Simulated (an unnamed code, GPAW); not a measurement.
# Cost against accuracy in the optics of KS3Br (model structure), part 2 of 2

How far do the settings move the optical read-outs of KS3Br (model structure)? The cell was made here by substitution or stacking, whether or not such a phase is known. It was built so: All I replaced by Br and O replaced by S in the R3m structure of KIO3. The cell is first relaxed with the unnamed code.

GPAW 26.7.0; DFT, RPBE, plane-wave PAW (GPAW data sets), scalar-relativistic, RPA, optical limit.

So far, electronic dielectric constant ε∞, mean over x, y and z (by symmetry where fewer were run): step 5 (dielectric function, RPA) 2.91.

## Step 8: Long-range kernel, α = 0.8 with scissors of 1.5 eV

The long-range kernel −α/q² adds an attraction of electron and hole with one typed parameter; it suits continuum excitons, not bound series.

This step: DFT, RPBE, plane-wave PAW (GPAW data sets), scalar-relativistic, linear-response TDDFT with the long-range kernel, α = 0.8, optical limit (GPAW 26.7.0).

df.py

```python
from gpaw.response.df import DielectricFunction

df = DielectricFunction('full.gpw', frequencies={'type': 'nonlinear', 'domega0': 0.03, 'omega2': 8},
                        ecut=50,
                        eta=0.2,
                        nbands=80,
                        eshift=1.5,
                        txt='df.txt')
for direction in ['x']:
    df.get_dielectric_function(xc='LR0.8', direction=direction, filename=f'df_{direction}.csv')
```

On the command line:

```
$ OMP_NUM_THREADS=1 python df.py
```

Numbers of over 12 decimals in the logs are rounded to 6 here.

Output:

```text
Using integrator: PointIntegrator
NonLinearFrequencyDescriptor(from 0.000 to 54.791 eV, 477 points)
Nonperiodic BCs:  [False False False]
Using integrator: PointIntegrator
NonLinearFrequencyDescriptor(from 0.000 to 54.791 eV, 477 points)
Nonperiodic BCs:  [False False False]

Calculating chi0 body with:
    Ground state adapter containing:
    Number of spins: 1
    Number of kpoints: 216
    Number of irreducible kpoints: 32
    Number of completely occupied states: 17
    Number of partially occupied states: 17

    Linear response parametrization:
    q_c: [0.0, 0.0, 0.0]
[...]
Calculating chi0 optical extensions with:
    Ground state adapter containing:
    Number of spins: 1
    Number of kpoints: 216
    Number of irreducible kpoints: 32
    Number of completely occupied states: 17
    Number of partially occupied states: 17

    Linear response parametrization:
    Number of frequency points: 477
    Planewave cutoff: 50.0
    Number of bands: 80
    Number of planewaves: 167
    Broadening (eta): 0.2
Integrating chi0 head and wings.

Symmetries of q_c:
    Direct symmetries (Uq -> q): 6
    Indirect symmetries (TUq -> q): 6
In total 12 allowed symmetries.

32 groups of equivalent kpoints. 85.185185% reduction.

Integral kind: spectral function wings
```

Read-outs, printed or worked out from the files:

* electronic dielectric constant ε∞ along x: 2.996
* main peak of Im epsilon, first axis: 4.338 eV

The Im ε has structure finer than the step of the table below, so its rows give means over 1 eV, whole bins alone (the curve runs from 0 to 19.9 eV). Peaks (eV: height): base run 3.0: 4.03, 7.4: 1.81, 11.0: 1.86; long-range kernel, α = 0.8 with scissors of 1.5 eV 4.3: 5.20, 8.8: 2.10, 10.3: 2.07.

The runs together. Table of Im ε by photon energy; means over each step:

| photon energy (eV) | base run | long-range kernel, α = 0.8 with scissors of 1.5 eV |
| --- | --- | --- |
| 1 | 0.110 | 0.0289 |
| 2 | 0.852 | 0.0886 |
| 3 | 3.33 | 0.592 |
| 4 | 0.875 | 3.05 |
| 5 | 0.306 | 2.44 |
| 6 | 0.585 | 0.322 |
| 7 | 1.49 | 0.499 |
| 8 | 1.19 | 1.29 |
| 9 | 1.64 | 1.71 |
| 10 | 1.48 | 1.57 |
| 11 | 1.71 | 1.80 |
| 12 | 1.40 | 1.70 |
| 13 | 1.47 | 1.66 |
| 14 | 1.22 | 1.44 |
| 15 | 0.855 | 1.39 |
| 16 | 0.638 | 1.01 |
| 17 | 0.567 | 0.689 |
| 18 | 0.579 | 0.591 |
| 19 | 0.489 | 0.578 |

ε∞ along x goes from 3.27 to 3.00 and the main peak goes from 2.99 to 4.34 eV. Kernel and scissors change together here, so their effects are mixed.

## Step 9: Broadening, 0.02 eV

Only the lines' width or shape changes, not the transitions.

This step: DFT, RPBE, plane-wave PAW (GPAW data sets), scalar-relativistic, RPA, optical limit (GPAW 26.7.0).

df.py

```python
from gpaw.response.df import DielectricFunction

df = DielectricFunction('full.gpw', frequencies={'type': 'nonlinear', 'domega0': 0.03, 'omega2': 8},
                        ecut=50,
                        eta=0.02,
                        nbands=80,
                        txt='df.txt')
for direction in ['x']:
    df.get_dielectric_function(xc='RPA', direction=direction, filename=f'df_{direction}.csv')
```

On the command line:

```
$ OMP_NUM_THREADS=1 python df.py
```

Output:

```text
Using integrator: PointIntegrator
NonLinearFrequencyDescriptor(from 0.000 to 54.791 eV, 477 points)
Nonperiodic BCs:  [False False False]
Using integrator: PointIntegrator
NonLinearFrequencyDescriptor(from 0.000 to 54.791 eV, 477 points)
Nonperiodic BCs:  [False False False]

Calculating chi0 body with:
    Ground state adapter containing:
    Number of spins: 1
    Number of kpoints: 216
    Number of irreducible kpoints: 32
    Number of completely occupied states: 17
    Number of partially occupied states: 17

    Linear response parametrization:
    q_c: [0.0, 0.0, 0.0]
[...]
Calculating chi0 optical extensions with:
    Ground state adapter containing:
    Number of spins: 1
    Number of kpoints: 216
    Number of irreducible kpoints: 32
    Number of completely occupied states: 17
    Number of partially occupied states: 17

    Linear response parametrization:
    Number of frequency points: 477
    Planewave cutoff: 50.0
    Number of bands: 80
    Number of planewaves: 167
    Broadening (eta): 0.02
Integrating chi0 head and wings.

Symmetries of q_c:
    Direct symmetries (Uq -> q): 6
    Indirect symmetries (TUq -> q): 6
In total 12 allowed symmetries.

32 groups of equivalent kpoints. 85.185185% reduction.

Integral kind: spectral function wings
```

This step gave:

* electronic dielectric constant ε∞ along x: 3.275
* centre of weight of the strongest loss peak in the window: 3.862 eV

The sum runs over mesh points 0.18 Å⁻¹ apart with no interpolation, so peaks are partly noise of the mesh and static values carry its error.

The Im ε has structure finer than the step of the table below, so its rows give means over 1 eV, whole bins alone (the curve runs from 0 to 19.9 eV). Peaks (eV: height): base run 3.0: 4.03, 7.4: 1.81, 11.0: 1.86; broadening, 0.02 eV 1.9: 2.22, 2.8: 6.42, 3.4: 5.75, 7.4: 3.70, 8.8: 2.52, 11.0: 2.29.

The runs together. Im ε against photon energy; means over each step:

| photon energy (eV) | base run | broadening, 0.02 eV |
| --- | --- | --- |
| 1 | 0.110 | 0.0116 |
| 2 | 0.852 | 0.665 |
| 3 | 3.33 | 4.37 |
| 4 | 0.875 | 0.458 |
| 5 | 0.306 | 0.176 |
| 6 | 0.585 | 0.454 |
| 7 | 1.49 | 1.77 |
| 8 | 1.19 | 0.984 |
| 9 | 1.64 | 1.81 |
| 10 | 1.48 | 1.45 |
| 11 | 1.71 | 1.86 |
| 12 | 1.40 | 1.38 |
| 13 | 1.47 | 1.57 |
| 14 | 1.22 | 1.25 |
| 15 | 0.855 | 0.838 |
| 16 | 0.638 | 0.613 |
| 17 | 0.567 | 0.546 |
| 18 | 0.579 | 0.592 |
| 19 | 0.489 | 0.492 |

ε∞ along x stays at 3.27.

## Step 10: Runs side by side

Results by setting:

| no. | run | electronic dielectric constant ε∞ along x |
| --- | --- | --- |
| 1 | dielectric function, RPA | 3.268 |
| 2 | bootstrap kernel with scissors of 1.5 eV | 3.278 |
| 3 | ALDA kernel | 3.482 |
| 4 | long-range kernel, α = 0.8 with scissors of 1.5 eV | 2.996 |
| 5 | broadening, 0.02 eV (k not converged) | 3.275 |

## Step 11: What came out

- electronic dielectric constant ε∞, mean over x, y and z (by symmetry where fewer were run) (RPA): 2.91
- main peak of Im epsilon, first axis: 2.99 eV

**Reading.** ε∞ moves most in “long-range kernel, α = 0.8 with scissors of 1.5 eV, E ∥ x” (-8 %) and “ALDA kernel, E ∥ x” (+7 %). It changes by under 1 % in “bootstrap kernel with scissors of 1.5 eV, E ∥ x” and “broadening, 0.02 eV, E ∥ x”. On the mesh the gap is 1.65 eV and the least direct gap 1.82 eV, so on this mesh the band edges lie at different points. Across the runs of step 10 the electronic dielectric constant ε∞ along x runs from 3.00 (long-range kernel, α = 0.8 with scissors of 1.5 eV) to 3.48 (ALDA kernel). In the base spectrum excitons and phonon-assisted transitions are missing; RPBE gaps are as a rule too small, which pulls the onset down and ε∞ up. Long-range and bootstrap kernels model the attraction of electron and hole only roughly. The sum runs over mesh points, so small or evenly spaced maxima can still be ripples of the mesh. The cell grew by 38 % in the relaxation, which can come from the guessed start or, where layers or molecules are weakly bound, from the missing dispersion term; a larger cell lowers ε. Besides steps told in other documents, this task had 1 run with a known fault of program or setting; those not told in a step above aren't shown.

[Machine, clock and banner lines and Python warnings are left out of the logs.]

[Logs are printed without paths, hosts, clocks, repeated set-up lines and the standing remarks that a program may print on its own settings, such as how far it seeks lower states.]

[Hosts, paths, dates, database ids (printed as entryN), source tags and the programs' standing remarks are cut or masked in the printed files.]
